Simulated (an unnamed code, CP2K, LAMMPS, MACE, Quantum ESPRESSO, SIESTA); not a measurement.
**Amorphous 88HfO2-12Y2O3 (mol %) (81 atoms): one relaxed cell, several methods**

What does relaxation change in amorphous 88HfO2-12Y2O3 (mol %) (81 atoms), and how far do other programs agree with plane waves on the relaxed cell?

These are calculated values.

## (1) The structure

The cell holds 81 atoms (22 Hf, 6 Y and 53 O), with edges of 10.47, 10.47 and 10.47 Å. Recipe: 81 atoms (22 Zr, 6 Er, 53 O) placed at random at 5.58 g/cm³, melted at 5000 K for 10 ps at fixed volume with the Morse and Coulomb pair potential with partial charges (Pedone, Malavasi, Menziani, Cormack and Segre, J. Phys. Chem. B 110, 11780 (2006)). Quenched from 5000 K to 300 K at 50 K/ps and fixed volume, held 5 ps, then minimised at fixed cell. Then Zr was replaced by Hf, Er was replaced by Y (the potential has no terms for the new elements, so the cell is a start for a DFT relaxation). Then the atoms were relaxed with MACE MP-0b3 medium in the fixed cell. Then the atoms were relaxed with CP2K double zeta, PBE.

## (2) The relaxation

CP2K double zeta (DZVP-MOLOPT-SR, GTH-PBE potentials, 480 Ry; k-points Γ) took 31 geometry steps and reached its thresholds. It started from the geometry that MACE MP-0b3 medium had relaxed.

|  | before | after |
| --- | --- | --- |
| energy (meV/atom) | 0 | -4.0 |
| Hf-O bonds under 2.82 Å | 132 at 2.144 Å | 131 at 2.136 Å |
| Y-O bonds under 3.00 Å | 36 at 2.364 Å | 38 at 2.400 Å |

Atoms moved by 0.05 Å r.m.s. and 0.16 Å at most, with the common shift taken off.

## (3) Local order after relaxation

Density 7.67 g/cm³, 14.19 Å³ an atom.

g(r), total and by pair (bins of 0.2 Å):

| r (Å) | total | O-O | O-Hf | O-Y | Hf-Hf | Hf-Y | Y-Y |
| --- | --- | --- | --- | --- | --- | --- | --- |
| 1.80 | 0.04 | 0.00 | 0.11 | 0.00 | 0.00 | 0.00 | 0.00 |
| 2.00 | 1.78 | 0.00 | 5.03 | 0.00 | 0.00 | 0.00 | 0.00 |
| 2.20 | 2.48 | 0.00 | 5.71 | 4.66 | 0.00 | 0.00 | 0.00 |
| 2.40 | 0.44 | 0.05 | 0.27 | 3.34 | 0.00 | 0.00 | 0.00 |
| 2.60 | 0.70 | 1.35 | 0.18 | 0.63 | 0.00 | 0.00 | 0.00 |
| 2.80 | 1.16 | 2.40 | 0.15 | 0.74 | 0.00 | 0.00 | 0.00 |
| 3.00 | 1.15 | 2.46 | 0.09 | 0.33 | 0.20 | 0.37 | 0.00 |
| 3.20 | 0.91 | 1.58 | 0.26 | 0.42 | 0.91 | 0.66 | 0.00 |
| 3.40 | 0.91 | 1.14 | 0.34 | 0.38 | 2.31 | 2.42 | 0.00 |
| 3.60 | 0.78 | 0.68 | 0.51 | 0.67 | 1.58 | 3.25 | 0.00 |
| 3.80 | 1.08 | 0.61 | 0.97 | 0.99 | 3.79 | 2.19 | 1.74 |
| 4.00 | 1.24 | 0.93 | 1.25 | 0.88 | 1.93 | 3.46 | 4.75 |
| 4.20 | 0.95 | 0.90 | 1.18 | 1.13 | 0.33 | 0.19 | 0.00 |
| 4.40 | 0.90 | 0.72 | 1.31 | 0.88 | 0.20 | 0.72 | 0.00 |
| 4.60 | 0.94 | 0.51 | 1.39 | 1.69 | 0.63 | 0.32 | 0.00 |
| 4.80 | 1.04 | 0.65 | 1.64 | 1.38 | 0.33 | 0.75 | 0.00 |
| 5.00 | 1.09 | 1.10 | 1.17 | 1.21 | 0.68 | 0.83 | 0.98 |

Bonds by pair of elements; cutoffs follow the first minimum of g(r), held within bounds set by covalent radii, and pairs that aren't listed don't count as bonded:

| pair A-B | cutoff (Å) | bonds | mean length (Å) | spread (Å) | shortest (Å) | B about A | A about B |
| --- | --- | --- | --- | --- | --- | --- | --- |
| O-Hf | 2.82 | 131 | 2.14 | 0.134 | 1.89 | 2.47 | 5.96 |
| O-Y | 3 | 38 | 2.4 | 0.226 | 2.13 | 0.717 | 6.33 |

How many atoms have how many bonded neighbours:

| element | mean | 2 | 3 | 4 | 5 | 6 | 7 | 8 |
| --- | --- | --- | --- | --- | --- | --- | --- | --- |
| Hf | 5.96 | 0 | 0 | 0 | 5 | 13 | 4 | 0 |
| O | 3.19 | 4 | 35 | 14 | 0 | 0 | 0 | 0 |
| Y | 6.33 | 0 | 0 | 0 | 2 | 1 | 2 | 1 |

Bond angles, per cent of each kind in bins of 5°:

| angle (°) | O-Hf-O | Hf-O-Hf | O-Y-O | Hf-O-Y |
| --- | --- | --- | --- | --- |
| 50–55 | 0.0 | 0.0 | 1.0 | 0.0 |
| 55–60 | 0.0 | 0.0 | 3.8 | 0.0 |
| 60–65 | 0.9 | 0.0 | 3.8 | 0.0 |
| 65–70 | 2.1 | 0.0 | 6.7 | 0.0 |
| 70–75 | 9.1 | 0.0 | 12.4 | 0.0 |
| 75–80 | 9.1 | 0.0 | 3.8 | 1.2 |
| 80–85 | 8.8 | 0.0 | 3.8 | 1.2 |
| 85–90 | 13.7 | 2.8 | 8.6 | 6.2 |
| 90–95 | 9.7 | 2.8 | 5.7 | 13.8 |
| 95–100 | 7.6 | 12.0 | 6.7 | 12.5 |
| 100–105 | 5.5 | 18.5 | 1.9 | 16.3 |
| 105–110 | 4.0 | 5.6 | 6.7 | 10.0 |
| 110–115 | 2.1 | 6.5 | 1.9 | 6.2 |
| 115–120 | 3.6 | 4.6 | 6.7 | 2.5 |
| 120–125 | 1.2 | 10.2 | 1.9 | 7.5 |
| 125–130 | 1.2 | 10.2 | 2.9 | 8.8 |
| 130–135 | 1.8 | 10.2 | 4.8 | 5.0 |
| 135–140 | 2.1 | 5.6 | 3.8 | 5.0 |
| 140–145 | 1.8 | 3.7 | 2.9 | 2.5 |
| 145–150 | 2.1 | 0.9 | 1.9 | 1.2 |
| 150–155 | 2.4 | 4.6 | 1.0 | 0.0 |
| 155–160 | 3.6 | 1.8 | 3.8 | 0.0 |
| 160–165 | 2.7 | 0.0 | 0.0 | 0.0 |
| 165–170 | 2.1 | 0.0 | 1.9 | 0.0 |
| 170–175 | 1.5 | 0.0 | 1.9 | 0.0 |
| 175–180 | 0.9 | 0.0 | 0.0 | 0.0 |

Bond angles (no mean is given where the spread exceeds 20°):

| angle | count | mean (°) | spread (°) |
| --- | --- | --- | --- |
| O-Hf-O | 329 | - | - |
| Hf-O-Hf | 108 | 118 | 17.6 |
| O-Y-O | 105 | - | - |
| Hf-O-Y | 80 | 109 | 16.5 |
| Y-O-Y | 5 | 114 | 13.2 |

Bond length by coordination (bonds to H left out):

| element | coordination | atoms | mean bond length (Å) |
| --- | --- | --- | --- |
| Hf | 5 | 5 | 2.08 |
| Hf | 6 | 13 | 2.13 |
| Hf | 7 | 4 | 2.21 |
| O | 2 | 4 | 2.01 |
| O | 3 | 35 | 2.15 |
| O | 4 | 14 | 2.30 |
| Y | 5 | 2 | 2.24 |
| Y | 6 | 1 | 2.36 |
| Y | 7 | 2 | 2.47 |
| Y | 8 | 1 | 2.51 |

For some of the pairs, g(r) has its first main peak near 2.9 Å (O-O), 2.1 Å (O-Hf) and 2.3 Å (O-Y). Counting bonds as in the table, 59 % of Hf atoms have 6, 66 % of O atoms have 3 and 33 % of Y atoms have 5 and as many 7 bonded neighbours.

## (4) The plane-wave reference

Quantum ESPRESSO 7.5: Kohn-Sham DFT, PBE, SSSP efficiency 1.3.0 pseudopotentials, plane waves. Its input for the relaxed cell:

```
&control
  calculation = 'scf'
  pseudo_dir = './pseudo'
  outdir = './tmp'
  disk_io = 'none'
  tprnfor = .true.
  tstress = .true.
/
&system
  ibrav = 0
  nat = 81
  ntyp = 3
  ecutwfc = 60
  ecutrho = 480
  nosym = .true.
  occupations = 'smearing'
  smearing = 'fd'
  degauss = 0.003675
/
&electrons
  conv_thr = 4.0e-07
  electron_maxstep = 100
  mixing_beta = 0.4
  mixing_mode = 'plain'
  diagonalization = 'david'
/
ATOMIC_SPECIES
Hf 178.490 Hf.upf
Y 88.906 Y.upf
O 15.999 O.upf
CELL_PARAMETERS angstrom
10.47440 0.00000 0.00000
0.00000 10.47440 0.00000
0.00000 0.00000 10.47440
ATOMIC_POSITIONS crystal
Hf 0.80899 0.27770 0.14061
Hf 0.60951 0.75144 0.49296
Hf 0.13263 0.63304 0.63513
[... 76 atom lines left out ...]
O 0.00109 0.00719 0.65099
O 0.60388 0.13173 0.81261
K_POINTS gamma
```

Run time: 2.1 min. Hardware: 8 MPI ranks of Arm Neoverse V2, shared host; peak memory 4 GiB; 17 min of CPU time.

## (5) All levels at this geometry

CPU times are from a shared host and are rough.

```
                level                    basis or training data  k-points  own r.m.s. force (meV/Å)  difference from the reference (meV/Å)  pressure (GPa)  Kohn-Sham gap (eV)  CPU time  memory (GiB)
              QE, PBE   plane waves, SSSP efficiency, 60/480 Ry         Γ                       133                                      -           -4.31                3.86    17 min           4.0
CP2K triple zeta, PBE     TZV2P-UZH, GTH-PBE potentials, 600 Ry         Γ                        74                                    121           -6.63                3.90         -             -
      SIESTA DZP, PBE  DZP orbitals, shift 0.01 Ry, mesh 400 Ry         Γ                       242                                    137           -2.84                3.75         -             -
   MACE MP-0b3 medium        trained on PBE(+U) plane-wave data         -                       139                                     89           -4.48                   -         -             -
```

The gap is the spacing of the highest filled and lowest empty Kohn-Sham level on the mesh; a dash marks partly filled levels, a spacing under 0.15 eV or a method without such levels.

## (6) What came out

Relaxation in the fixed cell lowers the energy by 4 meV/atom at its own level and moves atoms by up to 0.16 Å. By the cutoffs of the final cell 2 bonds formed and 1 was lost, leaving 169. The reference finds an r.m.s. force of 133 meV/Å there and a pressure of -4.31 GPa, at a geometry that CP2K double zeta made.

Forces differ from the reference's by 89 meV/Å (MACE MP-0b3 medium), 121 meV/Å (CP2K triple zeta, PBE) and 137 meV/Å (SIESTA DZP, PBE). CP2K double zeta is at its own minimum here, so the reference's force is itself a measure of how the two differ. Pressures lie -0.2 GPa (MACE MP-0b3 medium), -2.3 GPa (CP2K triple zeta, PBE) and +1.5 GPa (SIESTA DZP, PBE) from the reference's. The highest filled and lowest empty levels lie 3.86 eV apart in the reference, against 3.90 eV in CP2K triple zeta, PBE and 3.75 eV in SIESTA DZP, PBE. Counting bonds as in the table, 59 % of Hf atoms have 6, 66 % of O atoms have 3 and 33 % of Y atoms have 5 and as many 7 bonded neighbours.

Caveats: The density was set by the recipe and held. One sample of a disordered cell; defect or tail levels can set the gap. Gaps are read on the mesh, which holds the band edges only if they fold onto it, and semilocal functionals tend to put them under measured ones. The quench rate of 50 K/ps is many orders above laboratory rates, so the cell is likely richer in defects and strain than a real sample. The reference samples only Γ, in a cell whose shortest periodic width is 10 Å. Spin–orbit coupling is left out, which matters for the levels of the heavy elements. The plane-wave runs aren't exact: their cutoffs and mesh weren't converged further here. SIESTA's automatically made basis is far from complete, and its potentials were converted by us (checked for H, C, O, Si, Ge and Ca alone). Where levels are smeared, the DFT runs use Fermi–Dirac occupations at 580 K (0.05 eV), and energies are free energies.

[Logs are printed without paths, hosts, clocks, repeated set-up lines and the standing remarks that a program may print on its own settings, such as how far it seeks lower states.]

[Hosts, paths, dates, database ids (printed as entryN), source tags and the programs' standing remarks are cut or masked in the printed files.]
